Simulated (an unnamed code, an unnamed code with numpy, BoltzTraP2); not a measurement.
## KI: Seebeck coefficient, 600 K against p-type doping, fitted and tested on a withheld row

System: KI, 2 K and 2 I in the cell, space group Cmcm. Cell as run: a = 4.704, b = 4.704, c = 8.293 Å, angles 90.0, 90.0, 120.0°, 4 atoms. From the study “Band extrema and thermoelectric coefficients of KI”.

Method: DFT LDA, scalar-relativistic, plane waves, PAW (unnamed code). Settings shared by all rows: cutoff 420 eV. Semilocal functionals usually give gaps that are too small, and light masses that are too light along with them. Spin–orbit coupling is left out, which can shift and split bands of the heavier elements.

Boltzmann transport in rigid bands with a constant relaxation time, without phonon drag. Mean of the diagonal.

The table, with one value held back:

```
p-type doping (cm⁻³)  Seebeck coefficient, 600 K (μV/K)
            1.000e17                              902.7
            1.000e18                              704.3
            3.000e18                              609.7
            1.000e19                              506.2
            3.000e19                              412.3
            1.000e20                              311.0
            3.000e20                                  ?
            1.000e21                              139.4
```

**Question.** What Seebeck coefficient, 600 K should the row at p-type doping = 3.000e20 cm⁻³ hold? Fit a suitable law to the other rows.

**Law.** For a non-degenerate semiconductor the Seebeck coefficient moves by (k/e) ln 10 = 198 μV/K for each decade of carriers, a straight line in log10 n. Only rows with |S| over 200 μV/K (a picked bound, near the onset of degeneracy) and past any maximum of |S| are used. In symbols, S = c0 + c1 log10 n, with Seebeck coefficient, 600 K in μV/K.

**Fit.** Least squares on 6 rows: the means are 18.659 for log10 n and 574.367 for the value; the sums about the means are Sxx = 5.80337 and Sxy = -1145.75. So c1 = Sxy/Sxx = -197.429 and c0 = 574.367 − c1 × 18.659 = 4258.19.

```
p-type doping (cm⁻³)  log10 n  computed     fit  computed − fit
            1.000e17       17     902.7  901.90            0.80
            1.000e18       18     704.3  704.47           -0.17
            3.000e18   18.477     609.7  610.29           -0.59
            1.000e19       19     506.2  507.04           -0.84
            3.000e19   19.477     412.3  412.87           -0.57
            1.000e20       20     311.0  309.61            1.39
```

The slope is -197 μV/K a decade, 100 % of the non-degenerate 198.

**Prediction.** At p-type doping = 3.000e20 cm⁻³, log10 n = 20.477, so the law predicts 215.44 μV/K. The computed value is 223.1 μV/K, 7.66 above the prediction (3.6 % of it). The row lies beyond the fitted rows, so this is an extrapolation. The miss is 9.4 times the rms residual of the fit, 0.81.

Wall times in the study that this comes from, which may hold more runs than are used here (unnamed code, LDA, KI, 4 atoms, cutoff 420 eV), all on 2 threads of Arm Neoverse V2, shared host:

| run | k-mesh | dense mesh | runs | wall time |
| --- | --- | --- | --- | --- |
| SCF | 4×4×2 | – | 1 | 1.7 s |
| cell relaxation | 6×6×4 | – | 3 | 9.9 to 28 s each |
| SCF, dense-mesh levels and bands, from a saved state | 6×6×4 | 14×14×8 | 1 | 30 s |
| SCF and states at listed k-points, from a saved state | 6×6×4 | – | 1 | 21 s |

[Launcher and loader lines and one remark on files are left out of these logs.]

[Logs are printed without paths, hosts, clocks, repeated set-up lines and the standing remarks that a program may print on its own settings, such as how far it seeks lower states.]

[Hosts, paths, dates, database ids (printed as entryN), source tags and the programs' standing remarks are cut or masked in the printed files.]
